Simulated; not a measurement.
# Where F_N puts its levels in the gap of AlN (F-43m), part 2 of 2

Charge states of F_N in AlN (F-43m), set against the band edges. Model: a cell of 54 host atoms with 1 N taken out and 1 F put in.

Place-levels on r2SCAN runs: charge-transition levels and formation energies with image-charge correction and potential alignment at the atomic sites.

So far. Step 3 (Placing the levels, r2SCAN): Under r2SCAN the gap is 3.93 eV, (+2/+1) 3.21, (+1/0) 3.24, (0/−1) 4.45 (outside the gap) eV.

**4. Effect of the sampling**

The relaxations' own energies give the levels at their sampling, for comparison.

levels.relax_mesh.yaml reads:

```yaml
host:
  run: host.relax.run
states: [qm1_M1.relax.run, q0.relax.run, qp1_M1.relax.run, qp2.relax.run]
chemical_potentials:
  "N":
    energy: -384.812052
    dataset: "<sha256 of the dataset>"
  F:
    energy: -806.855705
    dataset: <sha256 of the dataset>
```

Started as:

```bash
$ dft place-levels levels.relax_mesh.yaml -- --threads 4 --pin off --max-ram 7536MiB
```

Numbers of over 12 decimals in the logs are rounded to 6 here.

The log of the run:

```text
(+2/+1) 3.020 eV above the valence edge, 0.858 eV under the conduction edge; not on the lower envelope
(+1/0) 2.968 eV above the valence edge, 0.909 eV under the conduction edge; not on the lower envelope
(0/-1) 4.424 eV above the valence edge, in the conduction band
[...]
formation energy of charge +2: -4.161 eV with the Fermi level at the valence edge
formation energy of charge +1: -1.141 eV with the Fermi level at the valence edge
formation energy of charge 0: +1.827 eV with the Fermi level at the valence edge
formation energy of charge -1: +6.251 eV with the Fermi level at the valence edge
  edges by r2scan, gap 3.877 eV; the host is sampled to repeats of 9.27 Å
[... the lines on each state left out ...]
```

Elapsed: 0.14 s, on 4 threads of Arm Neoverse V1, shared host.

Levels between neighbouring charges, in eV above the valence top:

|  | gap (eV) | (+2/+1) | (+1/0) | (0/−1) |
| --- | --- | --- | --- | --- |
| one point at (¼, ¼, ¼) | 3.88 | 3.02 | 2.97 | 4.42 |
| a 2×2×2 shifted mesh | 3.93 | 3.21 | 3.24 | 4.45 |

Going from one point at (¼, ¼, ¼) to a 2×2×2 shifted mesh moves the levels that carry no band-filling term by up to 0.28 eV and formation energies against the elements by up to 0.53 eV.

**5. Levels against the band edges, PBEsol**

PBEsol on the same structure is run to see how far the result rests on the functional, though not on the errors that semilocal functionals share.

qm1_M1.pbesol/input.yaml reads:

```yaml
crystal:
  checkpoint: "../qm1_M1.relax.run"
  host: checkpoint
total_charge: -1
basis:
  ecutwfc: 420
  xc_grid: 2
hamiltonian:
  xc: pbesol
kpoints:
  mp_grid: { grid: [2, 2, 2], shift: [0.5, 0.5, 0.5] }
magnetization:
  spin_polarized: true
  initial_magnetization: 1
  spin_locking: { lock_magnetization: hard }
scf:
  occupations: { method: fermi_dirac, width: 0.01 }
  max_iter: 80
output:
  forces: true
  eigenvalues: true
  charged_corrections:
    epsilon: 4.64
    static_epsilon: 8.52
    defect_position: [0.416667, 0.416667, 0.416667]
  eigenstates: { localisation: true }
  populations: true
  efg: {}
  band_densities: [{ bands: [v1, v1] }, { bands: [c1, c1] }]
  write_density: true
  write_potential: true
  volumetric_format: npy
checkpoint:
  write: "../qm1_M1.pbesol.run"
  compress: false
  write_wavefunctions: false
  write_every: 100000
```

Run time: 79 s. Hardware: 4 threads; peak memory 2.2 GiB; 5 min of CPU time.

levels.pbesol.yaml reads:

```yaml
host:
  run: host.pbesol.run
  levels_from: { run: edges.pbesol.run }
states: [qm1_M1.pbesol.run, q0.pbesol.run, qp1_M1.pbesol.run, qp2.pbesol.run]
geometry_from:
  qm1_M1.pbesol.run: qm1_M1.relax.run
  q0.pbesol.run: q0.relax.run
  qp1_M1.pbesol.run: qp1_M1.relax.run
  qp2.pbesol.run: qp2.relax.run
  host.pbesol.run: host.relax.run
chemical_potentials:
  "N":
    energy: -378.471758
    dataset: "<sha256 of the dataset>"
  F:
    energy: -797.642924
    dataset: <sha256 of the dataset>
```

Started as:

```bash
$ dft place-levels levels.pbesol.yaml -- --threads 4 --pin off --max-ram 7536MiB
```

The log of the run:

```text
[...]
(0/-1) 3.833 eV above the valence edge (+4.132 eV without the band-filling correction), in the conduction band
[...]
formation energy of charge +2: -3.644 eV with the Fermi level at the valence edge
formation energy of charge +1: -0.785 eV with the Fermi level at the valence edge
formation energy of charge 0: +2.016 eV with the Fermi level at the valence edge
formation energy of charge -1: +5.849 eV with the Fermi level at the valence edge
  edges by pbesol of host.levels_from (edges.pbesol.run), its mesh sampled to repeats of 33.99 Å (the valence edge +0.058 eV and the conduction edge -0.411 eV from those of the host's own run), gap 3.181 eV; the host is sampled to repeats of 18.54 Å
[... the lines on each state left out ...]
```

Elapsed: 0.29 s, on 4 threads.

Under PBEsol the gap is 3.18 eV, (+2/+1) 2.86, (+1/0) 2.80, (0/−1) 3.83 (outside the gap) (with band filling) eV; the steps are inverted, so the lowest state changes at (+2/0) 2.83 eV.

**6. The ladder**

Levels between neighbouring charges, in eV above each run's own valence top:

|  | gap (eV) | (+2/+1) | (+1/0) | (0/−1) | CPU time a state at this stage (restarts are quicker than cold starts) |
| --- | --- | --- | --- | --- | --- |
| r2SCAN, 2×2×2 shifted mesh | 3.93 | 3.21 | 3.24 | 4.45 | 5 min |
| PBEsol on r2SCAN structures, 2×2×2 shifted mesh | 3.18 | 2.86 | 2.80 | 3.83 | 3.4 min |

**7. Outcome**

```yaml
gap_of_the_host: 3.93 eV (r2SCAN)
level_plus_2_plus_1: 3.21 eV above the valence top
level_plus_1_over_0: 3.24 eV above the valence top
level_0_minus_1: 4.45 eV above the valence top, past the conduction bottom
lowest_of_the_charges_placed_just_above_the_valence_top_0p02_ev: +2
lowest_of_the_charges_placed_just_below_the_conduction_bottom_0p02_ev: 0
lowest_formation_energy_at_mid_gap_of_the_charges_run_elemental_references: -0.20 eV
```

In words: Of the charges placed (−1, 0, +1 and +2), the lowest changes at 3.21 eV (+2/+1) and 3.24 eV (+1/0) above the valence top, in a gap of 3.93 eV. (+2/+1) lies nearer to a band edge than the share of the finite-size correction in it (0.81 eV), and that correction holds for a localised charge alone. Charges above +2 were not placed, so these runs say nothing of levels that involve them. States placed: +2 at 0 μB; +1 at 1 μB; 0 at 0 μB; −1 at 1 μB. Other spin states or structures, where not listed, weren't placed. At charge −1 and 0 the atom put in ends up to 1.7 Å from its starting place, so the name tells the start alone and the levels can join different sites. F is taken at its element; compounds, which aren't counted here, bound the chemical potentials and would shift these formation energies. Going from one point at (¼, ¼, ¼) to a 2×2×2 shifted mesh moves the levels that carry no band-filling term by up to 0.28 eV and formation energies against the elements by up to 0.53 eV. The program doubts the alignment of potentials for at least one state, a sign that the cell is small. What this leaves open: r2SCAN makes the gap too small and tends to spread out bound carriers; where a gas molecule sets a chemical potential or the host's formation energy, its binding is uncorrected; force components of up to 0.22 eV/Å remain in a run at the final settings.

[Logs are printed without paths, hosts, clocks, repeated set-up lines and the standing remarks that a program may print on its own settings, such as how far it seeks lower states.]

[Hosts, paths, dates, database ids (printed as entryN), source tags and the programs' standing remarks are cut or masked in the printed files.]

[Where a table of states has a column of steps, it counts the stored structures, which are thinned; the runs took as many ionic steps or more.]

[A defect's name tells the site on which it was built; relaxed atoms can leave that site.]

[For some hosts the program warned that the k-mesh of the response run may be too coarse for force constants and the static dielectric constant; such warnings are not shown here.]
